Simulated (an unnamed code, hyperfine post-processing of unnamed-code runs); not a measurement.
# From spin density to shift: 7Li in LiFeF3

A spin-polarised calculation (DFT, r2SCAN, plane-wave PAW, default files (PAW set soft_2), collinear spin, scalar-relativistic; the unnamed code) with all Fe moments parallel (S = 2 each) puts a spin density ρ↑ − ρ↓ of 0.007018 e/Å³, counted along the moments, at one Li nucleus (10 Fe through links of 89 to 93° (8), 110° (4) and 157° (4)). Take g = 2, spin-only moments and Θ = 0 K (a pure Curie law); γ/2π of 7Li is 16.5483 MHz/T.

**Task.** Find the contact field, the hyperfine constant and the contact shift at 330 K and 380 K, supposing that the crystal is a paramagnet with these local moments at both.

1. A spin density ρ_s carries a moment density μB ρ_s, and the contact field is B_c = (2μ₀/3) μB ρ_s. For 1 e/Å³ that is 7.769 T, so B_c = 0.05452 T.

2. With H = A S·I summed over the ions, A = γB_c/(2πS) = 16.5483 × 0.05452 / 2 = 0.451 MHz.

3. In a field B0 the paramagnet reaches only a fraction of saturation, M/M_sat = g μB (S + 1) B0 / [3 k_B (T − Θ)]. At 330 K this is 4.0710e-03 per tesla, or 2.87 % at 7.05 T.

4. The shift is that fraction of B_c over B0, so B0 drops out: δ = 0.05452 × 4.0710e-03 × 10⁶ = 222 ppm at 330 K.

5. At 380 K it scales by (330 − Θ)/(380 − Θ) = 0.868, to 193 ppm.

6. The sign says that the spin at the nucleus is parallel to the Fe moments, as where half-filled orbitals delocalise onto the site. Over this level and the 2 others of the session's ladder with the same moment and an open gap (any hybrids aside), the field runs from 0.0487 to 0.0545 T. Spin flips in this cell gave a rough Θ of -40 K, not relied on, which would scale the first shift by 0.89. Orbital and pseudocontact parts are not included.

The run (unnamed code, SCF and fields at the nuclei, r2SCAN, spin-polarised, LiFeF3, 10 atoms, k-mesh 8×8×4, cutoff 500 eV) took 37 s on 4 threads of Arm Neoverse V2, shared host.

[Hosts, paths, dates, database ids (printed as entryN), source tags and the programs' standing remarks are cut or masked in the printed files.]
